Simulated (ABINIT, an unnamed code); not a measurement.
# BP (F-43m): response to strain, field and displacements

Wanted: the second derivatives of the energy of BP (F-43m) by strain, field and displacement.

Method: DFT PBE, scalar-relativistic, plane waves, SPMS norm-conserving pseudopotentials, in ABINIT 10.8.3.

**What experiment says.**

For BP, zinc blende (metal-flux-grown single crystal, 100 K), “Thermal expansion coefficients of high thermal conducting BAs and BP materials” (2019, arxiv:1906.04101) gives, by single-crystal XRD (Mo K-alpha): lattice constant a (cubic a at 100 K) 4.5383 ± 0.0008 Å.

“Boron phosphide under pressure: in situ study by Raman scattering and X-ray diffraction” (2015, arxiv:1505.05714) reports for BP, zinc blende, by Raman scattering, 514.5 nm, backscattering (synthetic BP; powder or crystal not specified, 300 K): Raman mode (TO at Gamma (T2), ambient spectrum) 794 cm⁻¹ [very weak band; the pressure fit in the same paper quotes about 797 cm-1].

This is a report of a sequence of runs, with most program output left out.

## (1) The starting structure

It takes space group F-43m (No. 216, cubic). The conventional cell has a = 4.538 Å, b = 4.538 Å, c = 4.538 Å, α = 90.00°, β = 90.00°, γ = 90.00°. Nearest to B lie 4 P at 1.97 Å. Nearest to P lie 4 B at 1.97 Å. Farther neighbours are not listed.

Structure file:

```cif
data_structure
_symmetry_space_group_name_H-M 'P 1'
_symmetry_Int_Tables_number 1
_cell_length_a 3.2089
_cell_length_b 3.2089
_cell_length_c 3.2089
_cell_angle_alpha 60.000
_cell_angle_beta 60.000
_cell_angle_gamma 60.000
_cell_volume 23.36
loop_
_atom_site_label
_atom_site_type_symbol
_atom_site_fract_x
_atom_site_fract_y
_atom_site_fract_z
_atom_site_occupancy
B1 B 0.00000 0.00000 0.00000 1
P2 P 0.25000 0.25000 0.25000 1
```

## (2) A first look

A first run with smearing and empty bands tells whether the crystal has a gap, which decides between fixed occupations and smearing later on.

The input, probe.abi:

```
# ground state
tolvrs 1.0d-08
prtden 1
prtwf 1

# basis, mesh and filling
ecut 38.0
ecutsm 3.0
ngkpt 6 6 6
nshiftk 1
shiftk 0.0 0.0 0.0
istwfk *1
occopt 7
tsmear 0.005
nband 9
nstep 100
diemac 9.0
prtebands 0
prtgsr 0
useylm 1

# cell and atoms
acell 3*1.0 Angstrom
rprim 
    0.0 2.269 2.269
    2.269 0.0 2.269
    2.269 2.269 0.0
ntypat 2
znucl 5 15
natom 2
typat 1 2
xred 
    0.0 0.0 0.0
    0.25 0.25 0.25
pp_dirpath "./pseudo"
pseudos "B.psp8, P.psp8"
```

Launch:

```
$ OMP_NUM_THREADS=1 mpirun -n 2 abinit probe.abi > probe.log
```

Numbers from this step:

| Item | Value |
| --- | --- |
| volume per atom | 11.68 Å³ |
| pressure | 1.054 GPa |
| gap on the k-mesh | 1.344 eV |

A gap of 1.3 eV opens on this mesh, so the crystal is taken as an insulator.

## (3) Relaxing the cell and atoms

The harmonic expansion needs vanishing forces, and a free crystal bears no stress, so cell and atoms are brought to rest. Stress is more sensitive to the basis than forces are: the last 3 Ha under the cutoff are smoothed with ecutsm.

The input, relax.abi:

```
# relaxation
ionmov 2
optcell 2
dilatmx 1.08
ntime 40
tolmxf 1.0d-05
tolvrs 1.0d-14
prtwf 0
prtden 0
chksymtnons 0

# basis, mesh and filling
ecut 38.0
ecutsm 3.0
ngkpt 8 8 8
nshiftk 1
shiftk 0.0 0.0 0.0
istwfk *1
occopt 1
nband 4
nstep 100
diemac 9.0
prtebands 0
prtgsr 0
useylm 1

# cell and atoms
acell 3*1.0 Angstrom
rprim 
    0.0 2.269 2.269
    2.269 0.0 2.269
    2.269 2.269 0.0
ntypat 2
znucl 5 15
natom 2
typat 1 2
xred 
    0.0 0.0 0.0
    0.25 0.25 0.25
pp_dirpath "./pseudo"
pseudos "B.psp8, P.psp8"
```

Launch:

```
$ OMP_NUM_THREADS=1 mpirun -n 2 abinit relax.abi > relax.log
```

Relaxation path:

```tsv
step	energy less that of the first step (eV)	largest force (eV/Å)	volume (Å³)
1	0.0000	0.0000	23.36
2	-0.0003	0.0000	23.43
3	-0.0004	0.0000	23.50
```

```tsv
conventional cell, symmetrised	before	after	change
a (Å)	4.538	4.547	+0.2 %
b (Å)	4.538	4.547	+0.2 %
c (Å)	4.538	4.547	+0.2 %
volume (Å³/atom)	11.68	11.75	+0.6 %
```

The relaxed structure:

```xyz
2
Lattice="0.0000 2.2734 2.2734 2.2734 0.0000 2.2734 2.2734 2.2734 0.0000" Properties=species:S:1:pos:R:3 pbc="T T T"
B     0.0000    0.0000    0.0000
P     1.1367    1.1367    1.1367
```

This step gave:

```
volume per atom : 11.75 Å³
pressure        : 0.002862 GPa
```

The volume changes by +0.6 % in this run and stands +0.6 % from the first cell.

## (4) Ground state

The response is built on these wavefunctions, so the potential is converged far more tightly than an energy would need. ecutsm smooths the kinetic energy at the cutoff, which the strain response needs since the basis changes with the cell.

The input, gs.abi:

```
# ground state
tolvrs 1.0d-16
prtden 1
prtwf 1

# basis, mesh and filling
ecut 38.0
ecutsm 3.0
ngkpt 8 8 8
nshiftk 1
shiftk 0.0 0.0 0.0
istwfk *1
occopt 1
nband 4
nstep 100
diemac 9.0
prtebands 0
prtgsr 0
useylm 1

# cell and atoms
acell 3*1.0 Angstrom
rprim 
    0.0 2.273363749 2.273363749
    2.273363749 0.0 2.273363749
    2.273363749 2.273363749 0.0
ntypat 2
znucl 5 15
natom 2
typat 1 2
xred 
    0.0 0.0 0.0
    0.25 0.25 0.25
pp_dirpath "./pseudo"
pseudos "B.psp8, P.psp8"
```

Launch:

```
$ OMP_NUM_THREADS=1 mpirun -n 2 abinit gs.abi > gs.log
```

Numbers from this step:

| Item | Value |
| --- | --- |
| pressure | 0.002861 GPa |

The cell stands at 0.0029 GPa, close enough for phonons.

## (5) The gap at rest

Empty bands on the ground state's density check that the gap assumed so far is there in this cell.

The input, gap.abi:

```
# empty bands on the ground state's density
iscf -2
getden_filepath "gso_DEN"
tolwfr 1.0d-12
nbdbuf 2
prtwf 0

# basis, mesh and filling
ecut 38.0
ecutsm 3.0
ngkpt 8 8 8
nshiftk 1
shiftk 0.0 0.0 0.0
istwfk *1
occopt 1
nband 8
nstep 100
diemac 9.0
prtebands 0
prtgsr 0
useylm 1

# cell and atoms
acell 3*1.0 Angstrom
rprim 
    0.0 2.273363749 2.273363749
    2.273363749 0.0 2.273363749
    2.273363749 2.273363749 0.0
ntypat 2
znucl 5 15
natom 2
typat 1 2
xred 
    0.0 0.0 0.0
    0.25 0.25 0.25
pp_dirpath "./pseudo"
pseudos "B.psp8, P.psp8"
```

Launch:

```
$ OMP_NUM_THREADS=1 mpirun -n 2 abinit gap.abi > gap.log
```

This step gave:

* gap on the k-mesh: 1.287 eV

In this cell the gap on the mesh is 1.3 eV, indirect (smallest direct 3.4 eV), so fixed occupations hold.

## (6) Zone-centre response

The derivative of the wavefunctions by k comes first, since the response to a field is built on it; then the field and the displacements that symmetry doesn't supply are solved at q = 0. Strain perturbations add the elastic and piezoelectric tensors.

It reads the wavefunctions written in step 4.

The input, dfpt_gamma.abi:

```
ndtset 2

# common to the responses
getwfk_filepath "gso_WFK"
kptopt 2
nqpt 1
qpt 0.0 0.0 0.0
asr 0
chneut 0

# d/dk
rfelfd1 2
rfdir1 1 1 1
iscf1 -3
tolwfr1 1.0d-20

# displacements, field, strain
rfphon2 1
rfatpol2 1 2
rfdir2 1 1 1
rfelfd2 3
getddk2 1
rfstrs2 3
tolvrs2 1.0d-10
prtwf2 0

# basis, mesh and filling
ecut 38.0
ecutsm 3.0
ngkpt 8 8 8
nshiftk 1
shiftk 0.0 0.0 0.0
istwfk *1
occopt 1
nband 4
nstep 100
diemac 9.0
prtebands 0
prtgsr 0
useylm 1

# cell and atoms
acell 3*1.0 Angstrom
rprim 
    0.0 2.273363749 2.273363749
    2.273363749 0.0 2.273363749
    2.273363749 2.273363749 0.0
ntypat 2
znucl 5 15
natom 2
typat 1 2
xred 
    0.0 0.0 0.0
    0.25 0.25 0.25
pp_dirpath "./pseudo"
pseudos "B.psp8, P.psp8"
```

Launch:

```
$ OMP_NUM_THREADS=1 mpirun -n 2 abinit dfpt_gamma.abi > dfpt_gamma.log
```

This step gave:

```yaml
miss_of_the_charge_sum_rule: 0.06977 e
largest_acoustic_frequency_at_the_zone_centre_before_the_sum_rule: -0.48 cm⁻¹
highest_optical_zone_centre_mode_no_lo_to_term: 800.0 cm⁻¹
lowest_optical_zone_centre_mode: 800.0 cm⁻¹
mean_high_frequency_dielectric_constant: 9.436
largest_born_charge_in_size_third_of_the_trace: 0.5301 e
```

Born charge (rows field, columns displacement), before the sum rule (e), principal values of the symmetric part by kind of site:

```tsv
atom	atoms with these values	low	middle	high	mean
B1	1	-0.5301	-0.5301	-0.5301	-0.5301
P2	1	0.4603	0.4603	0.4603	0.4603
```

In full for P2:

```
0.4603 0.0000 0.0000
0.0000 0.4603 0.0000
0.0000 0.0000 0.4603
```

High-frequency dielectric tensor:

```
9.44 0.00 0.00
0.00 9.44 0.00
0.00 0.00 9.44
```

The acoustic modes at Γ come out as far as 0.5 cm⁻¹ from zero, where they should vanish, a small numerical error; the Born charges miss their sum rule by 0.070 e, too much: mesh or cutoff is short for the field response.

## (7) Zone-centre analysis

anaddb reads the merged derivatives, imposes the acoustic sum rule and charge neutrality, and adds the LO-TO term along chosen directions. Relaxed-ion constants follow from the clamped ones, the internal strain and the force constants.

The input, anaddb.abi:

```
ddb_filepath "gamma_DDB"
output_file "anaddb.abo"
outdata_prefix "anaddb"
asr 1
chneut 1
enunit 2
eivec 1
nph1l 1
qph1l 0.0 0.0 0.0 1.0
dieflag 3
nph2l 3
qph2l 
    1.0 0.0 0.0 0.0
    0.0 0.0 1.0 0.0
    1.0 1.0 1.0 0.0
elaflag 3
instrflag 1
piezoflag 3
```

The input, mrgddb.in:

```
gamma_DDB
merged
2
dfpt_gammao_DS2_DDB
gso_DDB
```

Launch:

```
$ mrgddb < mrgddb.in > mrgddb.log
$ OMP_NUM_THREADS=1 anaddb anaddb.abi > anaddb.log
```

This step gave:

| Item | Value |
| --- | --- |
| mean static dielectric constant | 9.536 |
| highest mode moved by the LO-TO term | 804.3 cm⁻¹ |

No LO-TO term; unit eigenvectors of the mass-weighted matrix, from anaddb's displacements. Modes at Γ, with each element's share of the kinetic energy:

```tsv
mode	frequency (cm⁻¹)	symmetry	B %	P %
1	0.0	acoustic	26	74
2	0.0	acoustic	26	74
3	0.0	acoustic	26	74
4	800.0	T2	74	26
5	800.0	T2	74	26
6	800.0	T2	74	26
```

Displacements in mode 5 (800.0 cm⁻¹), the largest set to 1:
```
B1   0.00 -1.00  0.00
P2   0.00  0.35  0.00
```

Trace of the oscillator strength, degenerate modes summed. Lines of the infrared spectrum (strongest = 100):

```tsv
position (cm⁻¹)	lines merged	IR intensity, relative
800	3	100
```

Static dielectric tensor (ions relaxed, fixed cell):

```
9.54 0.00 0.00
0.00 9.54 0.00
0.00 0.00 9.54
```

C, clamped ions (GPa):

```
338.9  72.4  72.4   0.0   0.0   0.0
 72.4 338.9  72.4   0.0   0.0   0.0
 72.4  72.4 338.9   0.0   0.0   0.0
  0.0   0.0   0.0 203.3   0.0   0.0
  0.0   0.0   0.0   0.0 203.3   0.0
  0.0   0.0   0.0   0.0   0.0 203.3
```

C, relaxed ions (GPa):

```
338.9  72.4  72.4   0.0   0.0   0.0
 72.4 338.9  72.4   0.0   0.0   0.0
 72.4  72.4 338.9   0.0   0.0   0.0
  0.0   0.0   0.0 185.4   0.0   0.0
  0.0   0.0   0.0   0.0 185.4   0.0
  0.0   0.0   0.0   0.0   0.0 185.4
```

Piezoelectric e, clamped ions (C/m²), not converged in the k mesh. Tensor:

```tsv
field along	xx	yy	zz	yz	xz	xy
x	0	0	0	0.0106	0	0
y	0	0	0	0	0.0106	0
z	0	0	0	0	0	0.0106
```

Piezoelectric e, relaxed ions (C/m²), not converged in the k mesh. Tensor:

```tsv
field along	xx	yy	zz	yz	xz	xy
x	0	0	0	-0.1154	0	0
y	0	0	0	0	-0.1154	0
z	0	0	0	0	0	-0.1154
```

Before neutrality was imposed the Born charges missed it by 0.070 e, so ε₀, the LO modes and the intensities above are not converged in mesh or cutoff.

## (8) Finite strains in the unnamed code

Finite strains of the cell give the same constants by another road.

This step: DFT PBE, scalar-relativistic, plane waves, PseudoDojo norm-conserving pseudopotentials (unnamed code).

The input, input.yaml:

```yaml
crystal:
  lattice:
    - [0.0, 2.2733637493, 2.2733637493]
    - [2.2733637493, 0.0, 2.2733637493]
    - [2.2733637493, 2.2733637493, 0.0]
  atoms:
    - { symbol: B, position: [0.0, 0.0, 0.0] }
    - { symbol: P, position: [0.25, 0.25, 0.25] }
kpoints:
  mp_grid: { grid: [8, 8, 8] }
hamiltonian:
  xc: pbe
  pseudopotentials: { kind: nc, accuracy: standard }
scf:
  occupations: { method: fixed }
output:
  forces: true
  stress: true
  eigenvalues: true
elastic:
  mode: relaxed_ion
```

Launch:

```
$ dft run input.yaml --threads 2 --pin off --max-ram 4096MiB --backend cpu --events-out ev --progress --plain --runs-dir out
```

The job ended after 28 s (2 threads; peak memory 0.43 GiB; 54 s of CPU time).

Read from the output:

```
pressure          : 0.08872 GPa
gap on the k-mesh : 1.288 eV
```

The Voigt bulk modulus by finite strains is 161.6 GPa.

## (9) Side by side

The two runs side by side. Further quantities:

```tsv
quantity	ABINIT	unnamed code
C11 (GPa)	338.9	339.2
C12 (GPa)	72.37	72.78
C13 (GPa)	72.37	72.78
C22 (GPa)	338.9	339.2
C23 (GPa)	72.37	72.78
C33 (GPa)	338.9	339.2
C44 (GPa)	185.4	185.5
C55 (GPa)	185.4	185.5
C66 (GPa)	185.4	185.5
```

## (10) Results

- space group after relaxation: F-43m
- volume per atom: 11.7 Å³
- highest optical zone-centre mode (no LO-TO term): 800.0 cm⁻¹
- highest mode moved by the LO-TO term (probably not converged in the k mesh): 804.3 cm⁻¹
- mean high-frequency dielectric constant (probably not converged in the k mesh): 9.44
- largest Born charge in size (third of the trace) (probably not converged in the k mesh): 0.530 e
- mean static dielectric constant (probably not converged in the k mesh): 9.54
- C11, C33, C44, C12 (relaxed ions): 338.9, 338.9, 185.4, 72.37 GPa
- imaginary optical modes at the zone centre (no q mesh in this session): none

What this shows: BP (F-43m) has a bulk modulus of 161.2 GPa (Voigt mean, relaxed ions). Its largest piezoelectric constant is 0.12 C/m² in size, not converged, since it rests on Born charges that miss their sum rule. At the PBE level the optical modes of BP (F-43m) at the zone centre (no LO-TO term) lie at 800 cm⁻¹. Along the directions run, the highest mode that the macroscopic field moves lies at 804 cm⁻¹. Lattice motion raises the mean dielectric constant from 9.436 to 9.536. The Born charges miss their sum rule by 0.070 e, a sign that the k mesh or the cutoff is short for the field response. Letting the ions relax under strain lowers the stiffness by up to 18 GPa. Strain response and finite strains agree within 0.1 % of the largest constant. ε∞, the Born charges and what follows from them are probably not converged in the k mesh. The Lyddane-Sachs-Teller relation holds: (ωLO/ωTO)² is 1.01 and ε₀/ε∞ is 1.01. These are harmonic frequencies at zero temperature: anharmonic shifts and linewidths and thermal expansion are left out.

Computed beside measured:

| quantity | measured | PBE norm-conserving, ABINIT |
| --- | --- | --- |
| lattice constant a (Å) | 4.5383 | 4.547 (+0.2 %) |
| Raman mode, TO at Gamma (T2), ambient … (cm⁻¹) | 794 | 800 (+0.8 %) |

Measured values from arxiv:1906.04101 (2019) and arxiv:1505.05714 (2015).

How well it matches: The lattice constant a is off by +0.2 %: good agreement. The Raman mode is off by +0.8 %: good agreement. The grades are ours: good and fair within 0.7 and 1.5 % for the lattice constant a and 3 and 7 % for the Raman mode. For lattice constants and Raman mode the calculation has a static lattice, without zero-point motion or thermal expansion (measured at up to 300 K). Limits of convergence are named above.

[Host names and launcher messages were left out of these logs when they were recorded.]

[Logs are printed without paths, hosts, clocks, repeated set-up lines and the standing remarks that a program may print on its own settings, such as how far it seeks lower states.]

[Hosts, paths, dates, database ids (printed as entryN), source tags and the programs' standing remarks are cut or masked in the printed files.]
